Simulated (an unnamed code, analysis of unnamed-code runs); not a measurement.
# monolayer YCl3 with V_Cl (site 2)

Question: what does V_Cl (site 2) cost in monolayer YCl3, which spin state does it take, and where do its states lie against the vacuum level? Model: a cell of 32 host atoms with 1 Cl taken out, with vacuum above and below.

Calculated with the unnamed code; plane-wave PAW DFT, PBE; supercells relaxed in a periodic cell with vacuum, the primitive cell and the final single points with the Coulomb interaction cut along the normal.

This is a report of a sequence of runs, with most program output left out.

## 1. Starting point

The cell holds 31 atoms: 8 Y and 23 Cl. Cell: a = 13.961 Å, b = 13.961 Å, c = 33.000 Å, α = 90.0°, β = 90.0°, γ = 119.9°. It derives from YCl3 (YCl3 monolayer (from C2/m)), repeated 2×2×1. Vacuum lies along c. Nearest the centre at fractional (0.498, 0.686, 0.455): Y26 at 2.66 Å, Y9 at 2.66 Å, Cl13 at 3.47 Å, Cl6 at 3.80 Å, Cl14 at 3.80 Å, Cl24 at 3.81 Å, Cl16 at 3.81 Å, Cl27 at 3.98 Å.

As a file:

```xyz
31
Lattice="13.9606 -0.0167 0.0000 -6.9546 12.1050 0.0000 0.0000 0.0000 33.0000" Properties=species:S:1:pos:R:3
Y     4.7860    0.2249   16.5000
Y    -2.1841    4.2645   16.5000
Cl   -0.0144   -0.0249   17.9990
Cl   -0.0029    4.5161   17.9982
Cl    3.9199    2.2425   17.9982
Cl    2.6163    4.5142   15.0010
Cl   -1.3181    2.2468   15.0018
Cl    2.6048   -0.0267   15.0018
Y     1.3087    6.2774   16.5000
Y    -5.6614   10.3170   16.5000
Cl   -3.4917    6.0276   17.9990
Cl   -3.4802   10.5686   17.9982
Cl    0.4426    8.2950   17.9982
Cl   -0.8610   10.5667   15.0010
Cl   -4.7954    8.2993   15.0018
Cl   -0.8725    6.0258   15.0018
Y    11.7663    0.2165   16.5000
Y     4.7962    4.2561   16.5000
Cl    6.9659   -0.0333   17.9990
Cl    6.9774    4.5077   17.9982
Cl   10.9002    2.2342   17.9982
Cl    9.5966    4.5059   15.0010
Cl    5.6622    2.2385   15.0018
Cl    9.5851   -0.0351   15.0018
Y     8.2890    6.2690   16.5000
Y     1.3189   10.3086   16.5000
Cl    3.4886    6.0193   17.9990
Cl    3.5001   10.5602   17.9982
Cl    7.4229    8.2867   17.9982
Cl    6.1193   10.5584   15.0010
Cl    6.1078    6.0174   15.0018
```

The cell's shortest repeat is 14.0 Å.

## 2. The perfect sheet

One layer is cut from the bulk crystal and relaxed, atoms and in-plane cell, with the Coulomb interaction cut along the normal so that the layer doesn't feel its images.

cell/input.yaml

```yaml
crystal:
  lattice:
    - [6.900181, 0.0, 0.0]
    - [-3.430243, 5.987147, 0.0]
    - [0.0, 0.0, 26.970055]
  atoms:
    - { symbol: "Y", position: [0.705377, 0.037377, 0.5] }
    - { symbol: "Y", position: [0.037377, 0.705377, 0.5] }
    - { symbol: Cl, position: [0.0, 0.0, 0.5550621] }
    - { symbol: Cl, position: [0.3833346, 0.7413346, 0.5535016] }
    - { symbol: Cl, position: [0.7413346, 0.3833346, 0.5535016] }
    - { symbol: Cl, position: [0.742754, 0.742754, 0.4449379] }
    - { symbol: Cl, position: [0.0014194, 0.3594194, 0.4464984] }
    - { symbol: Cl, position: [0.3594194, 0.0014194, 0.4464984] }
  periodic: [true, true, false]
basis:
  ecutwfc: 420
  xc_grid: 2
hamiltonian:
  xc: pbe
  pseudopotentials: { kind: paw, paw: { folder: soft_1 } }
kpoints:
  mp_grid: { grid: [6, 6, 1] }
scf:
  occupations: { method: fermi_dirac, width: 0.02 }
  max_iter: 100
relax:
  f_tol: 0.005
  max_steps: 60
  cell: {}
output:
  forces: true
checkpoint:
  write: "../cell.run"
  compress: false
  write_wavefunctions: false
  write_every: 100000
```

The run is started by

```sh
> dft run input.yaml --threads 32 --pin off --max-ram 84787MiB --backend cuda --events-out ev --progress --plain --runs-dir out --max-vram 78GiB
```

Run time: 6.4 s. Hardware: 1 × NVIDIA GB200 with 32 threads of Arm Neoverse V2, shared host; peak memory 1.3 GiB.

The in-plane vectors went from 6.900 and 6.900 Å, as in the bulk, to 6.980 and 6.980 Å; the layer is 3.00 Å thick between its outer atoms.

## 3. Does the sheet stay flat and symmetric?

The defect-free supercell is relaxed from atoms displaced by 0.08 Å at random. A buckling or a charge-density wave of the sheet itself would otherwise be counted to the defect.

pristine.relax/input.yaml

```yaml
crystal:
  lattice:
    - [13.960592122, -0.0166889214, 0.0]
    - [-6.9546208179, 12.1050262369, 0.0]
    - [0.0, 0.0, 15.0]
  atoms:
    - { symbol: "Y", position: [0.3523154807, 0.0190615193, 0.5] }
    - { symbol: "Y", position: [0.0190615193, 0.3523154807, 0.5] }
    - { symbol: Cl, position: [-0.0020602956, -0.0020602956, 0.5999308672] }
    - { symbol: Cl, position: [0.1857684371, 0.373328802, 0.5998797278] }
    - { symbol: Cl, position: [0.373328802, 0.1857684371, 0.5998797278] }
    - { symbol: Cl, position: [0.3734372956, 0.3734372956, 0.4000691328] }
    - { symbol: Cl, position: [-0.001951802, 0.1856085629, 0.4001202722] }
    - { symbol: Cl, position: [0.1856085629, -0.001951802, 0.4001202722] }
    - { symbol: "Y", position: [0.3523154807, 0.5190615193, 0.5] }
    - { symbol: "Y", position: [0.0190615193, 0.8523154807, 0.5] }
    - { symbol: Cl, position: [-0.0020602956, 0.4979397044, 0.5999308672] }
    - { symbol: Cl, position: [0.1857684371, 0.873328802, 0.5998797278] }
    - { symbol: Cl, position: [0.373328802, 0.6857684371, 0.5998797278] }
    - { symbol: Cl, position: [0.3734372956, 0.8734372956, 0.4000691328] }
    - { symbol: Cl, position: [-0.001951802, 0.6856085629, 0.4001202722] }
    - { symbol: Cl, position: [0.1856085629, 0.498048198, 0.4001202722] }
    - { symbol: "Y", position: [0.8523154807, 0.0190615193, 0.5] }
    - { symbol: "Y", position: [0.5190615193, 0.3523154807, 0.5] }
    - { symbol: Cl, position: [0.4979397044, -0.0020602956, 0.5999308672] }
    - { symbol: Cl, position: [0.6857684371, 0.373328802, 0.5998797278] }
    - { symbol: Cl, position: [0.873328802, 0.1857684371, 0.5998797278] }
    - { symbol: Cl, position: [0.8734372956, 0.3734372956, 0.4000691328] }
    - { symbol: Cl, position: [0.498048198, 0.1856085629, 0.4001202722] }
    - { symbol: Cl, position: [0.6856085629, -0.001951802, 0.4001202722] }
    - { symbol: "Y", position: [0.8523154807, 0.5190615193, 0.5] }
    - { symbol: "Y", position: [0.5190615193, 0.8523154807, 0.5] }
    - { symbol: Cl, position: [0.4979397044, 0.4979397044, 0.5999308672] }
    - { symbol: Cl, position: [0.6857684371, 0.873328802, 0.5998797278] }
    - { symbol: Cl, position: [0.873328802, 0.6857684371, 0.5998797278] }
    - { symbol: Cl, position: [0.8734372956, 0.8734372956, 0.4000691328] }
    - { symbol: Cl, position: [0.498048198, 0.6856085629, 0.4001202722] }
    - { symbol: Cl, position: [0.6856085629, 0.498048198, 0.4001202722] }
basis:
  ecutwfc: 420
  xc_grid: 2
hamiltonian:
  xc: pbe
  pseudopotentials: { kind: paw, paw: { folder: soft_1 } }
kpoints:
  mp_grid: { grid: [2, 2, 1] }
scf:
  occupations: { method: fermi_dirac, width: 0.01 }
  max_iter: 100
output:
  forces: true
relax:
  f_tol: 0.015
  max_steps: 100
  random_displacement: { amplitude: 0.08, seed: 187 }
```

Run time: 5 s. Hardware: 1 × NVIDIA GB200 with 32 threads; peak memory 1.4 GiB.

At a 2×2×1 Γ-centred mesh the symmetric supercell lies within 1 meV an atom of the primitive cell's dense mesh.

It returns to the energy of the symmetric cell, so the symmetric sheet is kept as the host.

## 4. Band edges against the vacuum level

With the interaction cut along the normal, the potential far from the sheet is the zero of energy, so band edges and defect states of different cells share one scale, as long as a cell has no dipole along the normal.

host/input.yaml

```yaml
crystal:
  lattice:
    - [6.980296061, -0.0083444607, 0.0]
    - [-3.477310409, 6.0525131184, 0.0]
    - [0.0, 0.0, 33.0]
  atoms:
    - { symbol: "Y", position: [0.7046309614, 0.0381230386, 0.5] }
    - { symbol: "Y", position: [0.0381230386, 0.7046309614, 0.5] }
    - { symbol: Cl, position: [-0.0041205912, -0.0041205912, 0.5454231214] }
    - { symbol: Cl, position: [0.3715368743, 0.746657604, 0.5453998763] }
    - { symbol: Cl, position: [0.746657604, 0.3715368743, 0.5453998763] }
    - { symbol: Cl, position: [0.7468745912, 0.7468745912, 0.4545768786] }
    - { symbol: Cl, position: [-0.003903604, 0.3712171257, 0.4546001237] }
    - { symbol: Cl, position: [0.3712171257, -0.003903604, 0.4546001237] }
  periodic: [true, true, false]
basis:
  ecutwfc: 420
  xc_grid: 2
hamiltonian:
  xc: pbe
  pseudopotentials: { kind: paw, paw: { folder: soft_1 } }
kpoints:
  mp_grid: { grid: [4, 4, 1] }
  band_path: { path: [VBM, CBM], npoints: 1 }
scf:
  occupations: { method: fixed }
  max_iter: 100
output:
  forces: true
  eigenvalues: true
  write_potential: true
  volumetric_format: npy
```

The job ended after 3 s (1 × NVIDIA GB200 with 32 threads; peak memory 1.8 GiB; 15 s of CPU time).

No search for the edges ended, so they are those of this mesh alone, and the true gap can be smaller. The valence top lies 8.39 eV and the conduction bottom 3.26 eV below the vacuum level: a gap of 5.13 eV.

## 5. Relaxing the neutral defect

Atoms start from random displacements, so no symmetry is imposed. The relaxation runs in a plain periodic cell, 17 Å high against 33 Å with the cut-off, with 14 Å between the perfect sheet and its image; that is cheaper, but a defect with a dipole feels the field of its images there. The electron count is odd, and the moment is held at 1 μB.

q0_M1.relax/input.yaml

```yaml
crystal:
  lattice:
    - [13.96059212, -0.01668892, 0.0]
    - [-6.95462082, 12.10502624, 0.0]
    - [0.0, 0.0, 17.0]
  atoms:
    - { symbol: "Y", position: [0.35231548, 0.01906152, 0.5] }
    - { symbol: "Y", position: [0.01906152, 0.35231548, 0.5] }
    - { symbol: Cl, position: [-0.0020603, -0.0020603, 0.58817429] }
    - { symbol: Cl, position: [0.18576844, 0.3733288, 0.58812917] }
    - { symbol: Cl, position: [0.3733288, 0.18576844, 0.58812917] }
    - { symbol: Cl, position: [0.3734373, 0.3734373, 0.41182571] }
    - { symbol: Cl, position: [-0.0019518, 0.18560856, 0.41187083] }
    - { symbol: Cl, position: [0.18560856, -0.0019518, 0.41187083] }
    - { symbol: "Y", position: [0.35231548, 0.51906152, 0.5] }
    - { symbol: "Y", position: [0.01906152, 0.85231548, 0.5] }
    - { symbol: Cl, position: [-0.0020603, 0.4979397, 0.58817429] }
    - { symbol: Cl, position: [0.18576844, 0.8733288, 0.58812917] }
    - { symbol: Cl, position: [0.3733288, 0.68576844, 0.58812917] }
    - { symbol: Cl, position: [0.3734373, 0.8734373, 0.41182571] }
    - { symbol: Cl, position: [-0.0019518, 0.68560856, 0.41187083] }
    - { symbol: Cl, position: [0.18560856, 0.4980482, 0.41187083] }
    - { symbol: "Y", position: [0.85231548, 0.01906152, 0.5] }
    - { symbol: "Y", position: [0.51906152, 0.35231548, 0.5] }
    - { symbol: Cl, position: [0.4979397, -0.0020603, 0.58817429] }
    - { symbol: Cl, position: [0.68576844, 0.3733288, 0.58812917] }
    - { symbol: Cl, position: [0.8733288, 0.18576844, 0.58812917] }
    - { symbol: Cl, position: [0.8734373, 0.3734373, 0.41182571] }
    - { symbol: Cl, position: [0.4980482, 0.18560856, 0.41187083] }
    - { symbol: Cl, position: [0.68560856, -0.0019518, 0.41187083] }
    - { symbol: "Y", position: [0.85231548, 0.51906152, 0.5] }
    - { symbol: "Y", position: [0.51906152, 0.85231548, 0.5] }
    - { symbol: Cl, position: [0.4979397, 0.4979397, 0.58817429] }
    - { symbol: Cl, position: [0.68576844, 0.8733288, 0.58812917] }
    - { symbol: Cl, position: [0.8733288, 0.68576844, 0.58812917] }
    - { symbol: Cl, position: [0.8734373, 0.8734373, 0.41182571] }
    - { symbol: Cl, position: [0.68560856, 0.4980482, 0.41187083] }
basis:
  ecutwfc: 420
  xc_grid: 2
hamiltonian:
  xc: pbe
  pseudopotentials: { kind: paw, paw: { folder: soft_1 } }
kpoints:
  mp_grid: { grid: [2, 2, 1] }
magnetization:
  spin_polarized: true
  initial_magnetization: 1
  spin_locking: { lock_magnetization: hard }
scf:
  occupations: { method: fixed }
  max_iter: 100
output:
  forces: true
relax:
  f_tol: 0.02
  max_steps: 80
  random_displacement: { amplitude: 0.08, seed: 137 }
```

It took 5.8 s on 1 × NVIDIA GB200 with 32 threads; peak memory 1.7 GiB.

In the next tables energies count from the displaced start, and moves from the positions in the input.

Relaxation path:

| step | energy less that of the first step (eV) | largest force component (eV/Å) |
| --- | --- | --- |
| 1 | 0.0000 | 0.9278 |
| 2 | -0.3181 | 0.4389 |
| 3 | -0.4433 | 0.0788 |
| 4 | -0.4515 | 0.0308 |
| 5 | -0.4525 | 0.0096 |

The atoms that moved most (Å, from the sites as typed, ahead of the random displacement, the mean shift of all atoms taken out):

| atom | dx | dy | dz | length |
| --- | --- | --- | --- | --- |
| Cl24 | 0.019 | -0.341 | -0.061 | 0.347 |
| Cl6 | 0.020 | 0.336 | -0.059 | 0.342 |
| Cl13 | 0.000 | -0.001 | 0.280 | 0.280 |
| Y26 | -0.039 | -0.097 | 0.160 | 0.191 |
| Y9 | -0.038 | 0.095 | 0.161 | 0.191 |
| Cl21 | -0.069 | -0.059 | -0.098 | 0.134 |
| Cl5 | -0.066 | 0.059 | -0.096 | 0.131 |
| Cl14 | 0.015 | -0.076 | 0.083 | 0.114 |

Final coordinates:

```xyz
31
Lattice="13.9606 -0.0167 0.0000 -6.9546 12.1050 0.0000 0.0000 0.0000 17.0000" Properties=species:S:1:pos:R:3
Y     4.7946    0.2447    8.5058
Y    -2.1758    4.2478    8.5037
Cl   -0.0506   -0.0299    9.9562
Cl   -0.0616    4.5353   10.0791
Cl    3.8451    2.3033    9.9171
Cl    2.6281    4.8520    6.9574
Cl   -1.3452    2.2212    6.9861
Cl    2.6372   -0.0445    6.9778
Y     1.2627    6.3745    8.6756
Y    -5.6481   10.3227    8.4857
Cl   -3.5190    5.9697   10.0230
Cl   -3.5101   10.6327   10.0251
Cl    0.4345    8.2960   10.2930
Cl   -0.8547   10.4925    7.0992
Cl   -4.7454    8.3029    7.0137
Cl   -0.8638    6.1018    7.0987
Y    11.7333    0.1538    8.4502
Y     4.7654    4.3220    8.4515
Cl    6.9073   -0.0511   10.0815
Cl    6.9440    4.5179    9.9552
Cl   10.8229    2.1772    9.9149
Cl    9.6285    4.5286    6.9754
Cl    5.6365    2.2668    6.9879
Cl    9.5954   -0.3740    6.9556
Y     8.3038    6.2692    8.4849
Y     1.2715   10.2131    8.6751
Cl    3.5333    6.0969   10.0208
Cl    3.5435   10.4849   10.0190
Cl    7.4319    8.2891    9.9780
Cl    6.1499   10.5348    6.9581
Cl    6.1390    6.0453    6.9598
```

Neighbours of the ideal centre at the end:

| atom | distance (Å) |
| --- | --- |
| Y9 | 2.706 |
| Y26 | 2.707 |
| Cl6 | 3.468 |
| Cl24 | 3.470 |
| Cl13 | 3.728 |
| Cl14 | 3.754 |
| Cl16 | 3.755 |
| Cl27 | 3.968 |
| Cl28 | 3.970 |

With the common shift of the atoms taken out, the largest displacement is 0.35 Å, and the sheet with its defect is 0.34 Å thicker than the perfect one.

(Continued in part 2 of 2.)

[Logs are printed without paths, hosts, clocks, repeated set-up lines and the standing remarks that a program may print on its own settings, such as how far it seeks lower states.]

[Hosts, paths, dates, database ids (printed as entryN), source tags and the programs' standing remarks are cut or masked in the printed files.]

[Maps of the electrostatic potential energy from the unnamed code leave out the sawtooth potential of an applied field or a dipole correction, so their vacuum need not be flat.]
